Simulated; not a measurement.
# Cs_Al in AlN (P6_3mc), charge 0, part 2 of 2

Aim: the structure, spin and electronic states of Cs_Al in AlN (P6_3mc) with charge 0. The model is a cell of 72 host atoms with 1 Al taken out and 1 Cs put in.

Plane-wave PAW DFT, r2SCAN; relaxation and single points of a defect supercell.

So far: Starting point; Relaxing the atoms, r2SCAN.

### 3. Single point on the relaxed structure

Level of this step: plane-wave PAW DFT, r2SCAN; single point of a neutral defect supercell on the structure relaxed with r2SCAN; PAW set soft_1.

Defect states can disperse in a cell of this size, so the energy is taken again at a 2×2×2 shifted mesh, on the relaxed structure. This run also reports how far each state near the gap is spread, and the spin density at the nuclei.

The sampling is now a 2×2×2 shifted mesh.

q0_M2.point/input.yaml

```yaml
crystal:
  checkpoint: "../q0_M2.relax.run"
  host: checkpoint
basis:
  ecutwfc: 500
  xc_grid: 2
hamiltonian:
  xc: r2scan
  pseudopotentials: { kind: paw, paw: { folder: soft_1 } }
kpoints:
  mp_grid: { grid: [2, 2, 2], shift: [0.5, 0.5, 0.5] }
magnetization:
  spin_polarized: true
  initial_magnetization: 2
  spin_locking: { lock_magnetization: hard }
scf:
  occupations: { method: fermi_dirac, width: 0.01 }
  max_iter: 80
output:
  forces: true
  eigenvalues: true
  charged_corrections:
    epsilon: [4.49, 4.49, 4.72]
    static_epsilon: [8.15, 8.15, 9.65]
    defect_position: [0.444444, 0.555556, 0.499602]
  eigenstates: { localisation: true }
  populations: true
  efg: {}
  band_densities: [{ bands: [v1, v1] }, { bands: [c1, c1] }]
  write_density: true
  write_potential: true
  volumetric_format: npy
checkpoint:
  read: "../q0_M2.relax.run"
  write: "../q0_M2.point.run"
  compress: false
  write_wavefunctions: false
  write_every: 100000
```

Run with:

```bash
> dft run input.yaml --threads 4 --pin off --max-ram 15073MiB --backend cpu --events-out ev --progress --plain --runs-dir out
```

Numbers of over 12 decimals in the logs are rounded to 6 here.

Log:

```text
[...]
crystal.checkpoint: the structure is that of <dir>, a `relax` run, at its step 12: its result, under r2scan at a charge of 0 e; 72 atoms read, 0 with a starting moment; crystal.structure_sha256 for this input is
Cs: output.efg is read without spin–orbit coupling, which moves field gradients at and beside such atoms by some per cent and up to a factor of two; PAW files take it under magnetization.noncollinear and magnetization.spin_orbit
[...]
Crystal: 72 atoms, lattice volume = 748.907 Å³
Basis set: ecut = 500 eV, 18913 PW (Γ), exchange–correlation on 144×144×150 points (8 copies of the dense FFT grid, shifted against one another)
Bands: 220, of which v1, the nominal top of the filled ones, is band 147 counted from 1 (146 counted from 0)
Symmetry: 1 space group operations
[...]
k-points: 4 of 8 (time reversal used)
[...]
Stability of the state it starts from, as read at its close in the collinear treatment: not read, because the mixer in use, unlike msr1, does not test its closes by its own steps (another_mixer); its run was given moments
Starting moments: Σ|m| = 2 μB on 72 of 72 sites; this step starts from the density that it was given
[...]
SCF iter  12: F=-38558.737682 eV  HF=-38558.737682 eV  |F-HF|=1.87e-8  |Δ(HF+E_count)|=   1.74e-8  Δρ=1.16e-6 (↑1.05e-6 ↓1.16e-6)  dr2=1.89e-8  dr2_τ=2.20e-10  dr2_m=1.38e-9  M=2.000 μB ∫|m|=2.210 μB  ethr=3.40e-11  ⟨swp⟩=8.0  Hψ=9149  notcnv=0
SCF 1 converged in 12 iterations: F = -38558.737682 eV  dr2 = 1.89e-8
[...]
this state was not tested for a lower state beside it, because the mixer in use, unlike msr1, does not test its closes by its own steps (another_mixer; see scf.mixing.algorithm and scf.lower_state_search)
SCF converged after 12 iterations
Magnetization: 2.0000 μB (148.0000 up, 146.0000 down)
Absolute magnetization: 2.2104 μB (∫|ρ↑−ρ↓|, with the PAW one-centre terms)
[...]
Per-site moments (μB) at R_I (Å): [(7.994051873218437e-5, 0.769821), (-0.00163543, 0.759285), (0.00108172, 0.776293), [... 69 left out ...]
Free energy (F): -38558.737682 eV
[...]
Internal energy: -38558.737682 eV  (E = F + TS)
E sigma→0 (E₀):  -38558.737682 eV
Fermi energy:    8.624739 (↑ 10.462535, ↓ 8.624739) eV
[...]
--- Forces (eV/Å), atoms counted from 1 ---
  atom   1  Al     0.03122916    -0.03042907    -0.01768203
  atom   2  Al    -0.05575827    -0.06804223    -0.00459266
  [... 7 atoms left out ...]
  atom  10  Al    -0.08552056     0.11297543     0.04912473
  atom  11  N      0.00336862    -0.17236711     0.10433878
  [... 22 atoms left out ...]
  atom  34  Cs    -0.18140888    -0.01453527    -0.26775882
  atom  35  N      0.05577359    -0.04428151    -0.00180705
  atom  36  N     -0.06639476    -0.00464884     0.01964590
  [... 3 atoms left out ...]
  atom  40  N     -0.05452053     0.04401158     0.09989303
  [... 1 atom left out ...]
  atom  42  Al     0.04499181    -0.00747203    -0.03074511
  atom  43  N      0.19160075     0.10981134     0.14554861
  [... 22 atoms left out ...]
  atom  66  Al    -0.15351454     0.04717587    -0.10177587
  [... 6 atoms left out ...]
  max |Σ_I F_I| component: 5.75e-3 eV/Å
--- PAW observables at the nuclei: V_zz in 10²¹ V/m², potentials from the cell's mean, atoms counted from 1 ---
  [... 2 lines on atoms farther from the defect left out ...]
  atom   2  Al V_zz =    -1.469785   η = 0.1027   by run symmetry: allowed
            electrostatic potential = -1231.436775 V   contact ρ = 10108.455288 e/Å³   contact ρ_s (e/Å³): all electrons -0.133225, valence -0.127987
  [... 14 lines on atoms farther from the defect left out ...]
  atom  10  Al V_zz =    -1.384929   η = 0.1346   by run symmetry: allowed
[...]
atom  11  N  V_zz =    +6.391134   η = 0.0438   by run symmetry: allowed
[...]
atom  34  Cs V_zz =   -20.709630   η = 0.7750   by run symmetry: allowed
[...]
atom  35  N  V_zz =    +7.081570   η = 0.0480   by run symmetry: allowed
[...]
atom  36  N  V_zz =    -0.209906   η = 0.6315   by run symmetry: allowed
[...]
atom  40  N  V_zz =    -2.389489   η = 0.0866   by run symmetry: allowed
[...]
atom  42  Al V_zz =    -1.711371   η = 0.7132   by run symmetry: allowed
[...]
atom  43  N  V_zz =    +0.634540   η = 0.5731   by run symmetry: allowed
[...]
atom  66  Al V_zz =    -1.617397   η = 0.7157   by run symmetry: allowed
[...]
--- Band table (eV; the first three rows and the last of 8) ---
[...]
[... further k-points left out ...]
--- Löwdin populations: 72 sites ---
  site symbol       q [e]    m [muB]
     0     Al      1.8557    -0.0001
     1     Al      1.9093    -0.0186
  [... 7 atoms left out ...]
     9     Al      1.8996    -0.0142
    10      N      5.9128     0.6480
  [... 22 atoms left out ...]
    33     Cs      7.5835     0.1586
    34      N      5.8886     0.7040
    35      N      6.0480     0.0134
  [... 3 atoms left out ...]
    39      N      6.1305     0.0606
  [... 1 atom left out ...]
    41     Al      1.9006    -0.0056
    42      N      6.0967     0.2270
  [... 22 atoms left out ...]
    65     Al      1.9040    -0.0071
  [... 6 atoms left out ...]
  spilling = 0.008953 (of n_electrons = 294.000000)
--- Band densities, each state counted as filled ---
  window                                       electrons  max residual (eV)  cut levels
  bands: [v1, v1]                    1.000000 + 1.000000             4.4e-4           0
  bands: [c1, c1]                    1.000000 + 1.000000             4.9e-4           0
```

Elapsed: 4.1 min, on 4 threads of Arm Neoverse V1, shared host; peak memory 4.6 GiB; 16 min of CPU time.

Reading the cycles: dr2 is the Hartree energy of the density residual (eV), the measure of convergence; HF is the Harris–Foulkes estimate of the energy, which meets the free energy F at convergence.

Under r2SCAN at a 2×2×2 shifted mesh the largest force component on this structure is 0.27 eV/Å, so it isn't at rest in these settings.

From eigenstates.tsv, first k-point; energies on the run's zero. The participation number counts the atoms that a state is spread over, of 72; bands count from 0.

```tsv
spin	band	energy (eV)	occupation	participation	largest share on	share
down	140	6.917	1.00	32.5	N43	0.07
down	141	6.939	1.00	37.0	N40	0.06
down	142	7.022	1.00	28.7	N39	0.09
down	143	7.086	1.00	22.9	N36	0.13
down	144	7.985	1.00	5.1	N40	0.42
down	145	8.406	1.00	4.6	N43	0.42
down	146	8.985	0.00	6.1	N11	0.32
down	147	9.190	0.00	4.2	N35	0.44
down	148	13.084	0.00	44.9	Cs34	0.06
down	149	13.238	0.00	53.7	Cs34	0.04
down	150	13.318	0.00	57.3	Al53	0.04
up	142	6.942	1.00	27.5	N39	0.10
up	143	6.980	1.00	35.1	N47	0.06
up	144	7.099	1.00	18.9	N43	0.11
up	145	7.322	1.00	10.1	N11	0.22
up	146	7.934	1.00	7.1	N40	0.26
up	147	8.168	1.00	6.1	N43	0.33
up	148	13.057	0.00	41.7	Cs34	0.07
up	149	13.213	0.00	53.5	Cs34	0.04
up	150	13.292	0.00	57.7	Cs34	0.04
up	151	13.343	0.00	55.2	Cs34	0.04
up	152	13.475	0.00	61.0	Cs34	0.05
```

Under r2SCAN at the first k-point of a 2×2×2 shifted mesh, the highest filled state is spin down, spread over 5 of 72 atoms, and the lowest empty one, 0.58 eV above it, is spin down, spread over 6 of 72 atoms.

Löwdin populations of the atoms near the centre, and their excess over far atoms of the same element, which can also hold differences between inequivalent host sites (the log counts sites from 0):

```tsv
atom	distance from the centre (Å)	electrons	excess
Cs34	0.20	7.584	-
N43	2.31	6.097	0.024
N11	2.37	5.913	-0.160
N35	2.41	5.889	-0.184
N40	2.68	6.130	0.057
N36	3.11	6.048	-0.025
Al42	3.13	1.901	0.043
Al66	3.14	1.904	0.046
```

The largest moments in the atoms' spheres: N35 0.49, N11 0.45, N43 0.16, Cs34 0.13, N59 0.07, N51 0.06 μB.

Isotropic hyperfine couplings from the contact spin densities (Fermi contact term with core polarisation, no dipolar part), the largest:

```tsv
atom	isotope	distance from the centre (Å)	contact spin density (e/Å³)	A (MHz)
Cs34	133Cs	0.20	6.94	303.4
N35	14N	2.41	0.659	15.8
N11	14N	2.37	0.599	14.3
Al2	27Al	3.16	-0.133	-11.5
Al26	27Al	3.18	-0.131	-11.3
Al58	27Al	3.18	-0.105	-9.1
Al9	27Al	3.23	-0.0966	-8.3
Al10	27Al	3.16	-0.0964	-8.3
Al33	27Al	3.25	-0.0954	-8.2
N43	14N	2.31	0.183	4.4
```

Spin density in the ac plane at fractional y = 0.556, through the centre, with atoms of Al and N and Cs within 0.45 Å of it.

Ten even steps from '_' (-1.11 × 1e-2 e/Å³) to '@' (6.51 × 1e-2 e/Å³), each cell a mean:
```
....................................................
....................................................
......................::::..........................
....................::====::........................
....................--%%##--........................
..................::==%%**--........................
....................--%%**::........................
......................::::..........................
................::::::....::::::....................
..............::--**++::::++++--....................
..............::==@@**....**%%==::..................
..............::--**++____****::....................
::..........::--....++**##**....--::................
::......__..--==::__==@@@@==..::==::..__............
............::--::..::==--::..::--..____............
....................................................
....................................................
....................................................
....::::............::::::..............::..........
....................::::::::........................
....................................................
....................................................
....................................................
....................................................
```
Columns run along a (9.3 Å), rows up along c (10.0 Å). Atoms in or near the plane, at fractional coordinates: Al at (0.11, 0.50), N at (0.11, 0.19), Al at (0.11, 0.00), N at (0.11, 0.69), Cs at (0.44, 0.52), N at (0.45, 0.19), Al at (0.45, 0.98), N at (0.45, 0.77), Al at (0.79, 0.50), N at (0.79, 0.19), Al at (0.78, 0.00), N at (0.78, 0.69).

Electrostatic potential energy in the ac plane at fractional y = 0.556, through the centre, with atoms of Al and N and Cs within 0.45 Å of it. With pseudopotentials it is smooth inside the atoms' cores, unlike the true potential.

Ten even steps from '_' (-34 eV) to '@' (11 eV), each cell a mean:
```
##**%%%%**##@@@@@@**##@@@@**##@@@@%%**##@@%%**%%@@@@
%%##******%%@@@@@@##**##****%%@@@@@@%%******##@@@@@@
@@@@%%%%@@@@@@@@@@@@%%####%%@@@@@@@@@@%%%%%%@@@@@@@@
@@@@@@@@@@@@@@@@@@@@%%####@@@@@@@@@@@@@@@@@@@@@@@@@@
@@@@@@@@@@%%%%##%%%%==....**%%%%##%%@@@@@@@@@@%%%%%%
%%@@##**%%%%####%%%%::____==%%####%%%%##**%%@@%%**##
%%**..__--%%%%%%%%@@**--==##@@%%%%%%##::__::##%%####
@@++____::%%@@@@@@@@@@%%@@@@@@@@@@@@**..__..##@@%%%%
@@%%==--**@@@@@@@@@@%%####%%@@@@@@@@%%++--++@@@@@@@@
@@%%####%%@@@@@@@@##++====++##@@@@@@@@######%%@@@@@@
##**####**##@@@@%%++========++%%@@%%##**##****%%@@@@
**##@@@@##**%%@@%%++========++%%@@%%**%%@@@@**##@@@@
##**%%@@**##@@@@%%++========**%%@@%%**##@@%%**%%@@@@
%%********%%@@@@@@%%**++++**%%@@@@@@%%******##@@@@@@
@@@@%%%%@@@@@@@@@@@@@@%%%%@@@@@@@@@@@@@@%%%%@@@@@@@@
@@@@@@@@@@@@@@@@@@@@@@@@@@@@@@@@@@@@@@@@@@@@@@@@@@@@
@@@@@@@@@@@@@@%%@@@@@@@@@@@@@@%%%%@@@@@@@@@@@@%%%%%%
%%%%####@@@@####%%@@@@####@@@@####%%@@%%##%%@@%%**##
%%++....==%%####%%%%==__..**%%####%%%%--__::##%%####
@@==____--%%%%%%%%%%::____==@@%%%%%%##..____**@@%%@@
@@##----##@@@@@@@@@@**--==%%@@@@@@@@@@++--==%%@@@@@@
@@%%####%%@@@@@@@@@@@@%%%%@@@@@@@@@@@@##**##%%@@@@@@
%%**####**%%@@@@@@%%******##@@@@@@@@##**##****%%@@@@
####@@@@##**@@@@@@##**@@%%**##@@@@%%**%%@@@@**##@@@@
```
Columns run along a (9.3 Å; values clipped at the 3rd and 97th percentile), rows up along c (10.0 Å). Atoms in or near the plane, at fractional coordinates: Al at (0.11, 0.50), N at (0.11, 0.19), Al at (0.11, 0.00), N at (0.11, 0.69), Cs at (0.44, 0.52), N at (0.45, 0.19), Al at (0.45, 0.98), N at (0.45, 0.77), Al at (0.79, 0.50), N at (0.79, 0.19), Al at (0.78, 0.00), N at (0.78, 0.69).

Valence density in the ac plane at fractional y = 0.556, through the centre, with atoms of Al and N and Cs within 0.45 Å of it. It is the smooth field of the valence electrons, not physical close to the nuclei.

Ten even steps from '0' (0.0 e/Å³) to '9' (3.4 e/Å³), each cell a mean:
```
10000111100000111100000111
10000111100000011100000111
00000000000110000000000011
00000000012331000000000000
00000000015874100000000000
01232100126995100012321000
13786200013653100137862100
14897200001111000138973100
12563100001111000024641000
01121000012332100001210000
00000000123113200000000000
00000000122002210000000010
10000000123223200000000111
10000000012222100000000111
00000000000100000000000011
00000000000000000000000000
00000000000000000000000000
11232100012321000012321000
14885100025874100126873100
15996200026995100137984100
13663100013652100014652000
01221000001211000001211000
00000000000000000000000000
00000010000000001000000000
```
Columns run along a (9.3 Å), rows up along c (10.0 Å). Atoms in or near the plane, at fractional coordinates: Al at (0.11, 0.50), N at (0.11, 0.19), Al at (0.11, 0.00), N at (0.11, 0.69), Cs at (0.44, 0.52), N at (0.45, 0.19), Al at (0.45, 0.98), N at (0.45, 0.77), Al at (0.79, 0.50), N at (0.79, 0.19), Al at (0.78, 0.00), N at (0.78, 0.69).

From the caveats of place-levels on the r2SCAN run of this state at a 2×2×2 shifted mesh, each cut to its opening words:

- charge 0 (2 μB): its alignment with the host at atomic sites is doubtful: the mean over the far sites moves by -0.0655 eV from their farther parts to their nearer, more than [...]
- charge 0 (2 μB): its displacements don't fall off away from the defect: farther atoms stand 0.039 Å off the host's places
- charge 0 (2 μB): flagged: stability check not made

### 4. Outcome

| Property | Result |
| --- | --- |
| charge | 0 |
| total moment | 2.00 μB, locked in the input |
| energy gained in the first finished relaxation of this state as set up | 13.33 eV, from the randomly displaced start |
| largest displacement from the ideal sites | 0.78 Å |
| neighbours of Cs34 | N 2.39, N 2.42, N 2.48, N 2.52, Al 3.06, Al 3.07, Al 3.09, Al 3.10 Å |
| move of Cs34 off its site | 0.21 Å |
| highest filled state at the first k-point | spin down, spread over 5 of 72 atoms |
| lowest empty state at the first k-point | 0.58 eV above it, spin down, spread over 6 of 72 atoms |
| largest moment in an atom's sphere | 0.49 μB on N35; 1 other comes within a tenth of that |

**Reading.** At charge 0 the cell relaxes by 13.33 eV from its start (a figure that depends in part on that start) in its first finished relaxation; after the last one (r2SCAN) atoms stand up to 0.78 Å from the ideal sites; at the first k-point the highest filled state is spread over 5 of 72 atoms and the lowest empty one lies 0.58 eV above it. place-levels (r2SCAN) holds charge 0 at 2 μB (lowest) and 0 μB (0.36 eV over the lowest), and puts (+1/0) at 1.03 eV and (0/−1) at 1.74 eV above the valence top, with a gap of 4.88 eV. The energy fell by 13.330 eV from the randomly displaced start; against the sites as typed, N40 ends farthest off, by 0.78 Å, once the mean shift is taken out. Keep in mind: r2SCAN makes the gap too small and tends to spread out bound carriers; spin–orbit coupling, which can matter with heavy atoms, is left out; force components of up to 0.27 eV/Å remain in a run at the final settings.

[Logs are printed without paths, hosts, clocks, repeated set-up lines and the standing remarks that a program may print on its own settings, such as how far it seeks lower states.]

[Hosts, paths, dates, database ids (printed as entryN), source tags and the programs' standing remarks are cut or masked in the printed files.]

[A defect's name tells the site on which it was built; relaxed atoms can leave that site.]

[For some hosts the program warned that the k-mesh of the response run may be too coarse for force constants and the static dielectric constant; such warnings are not shown here.]
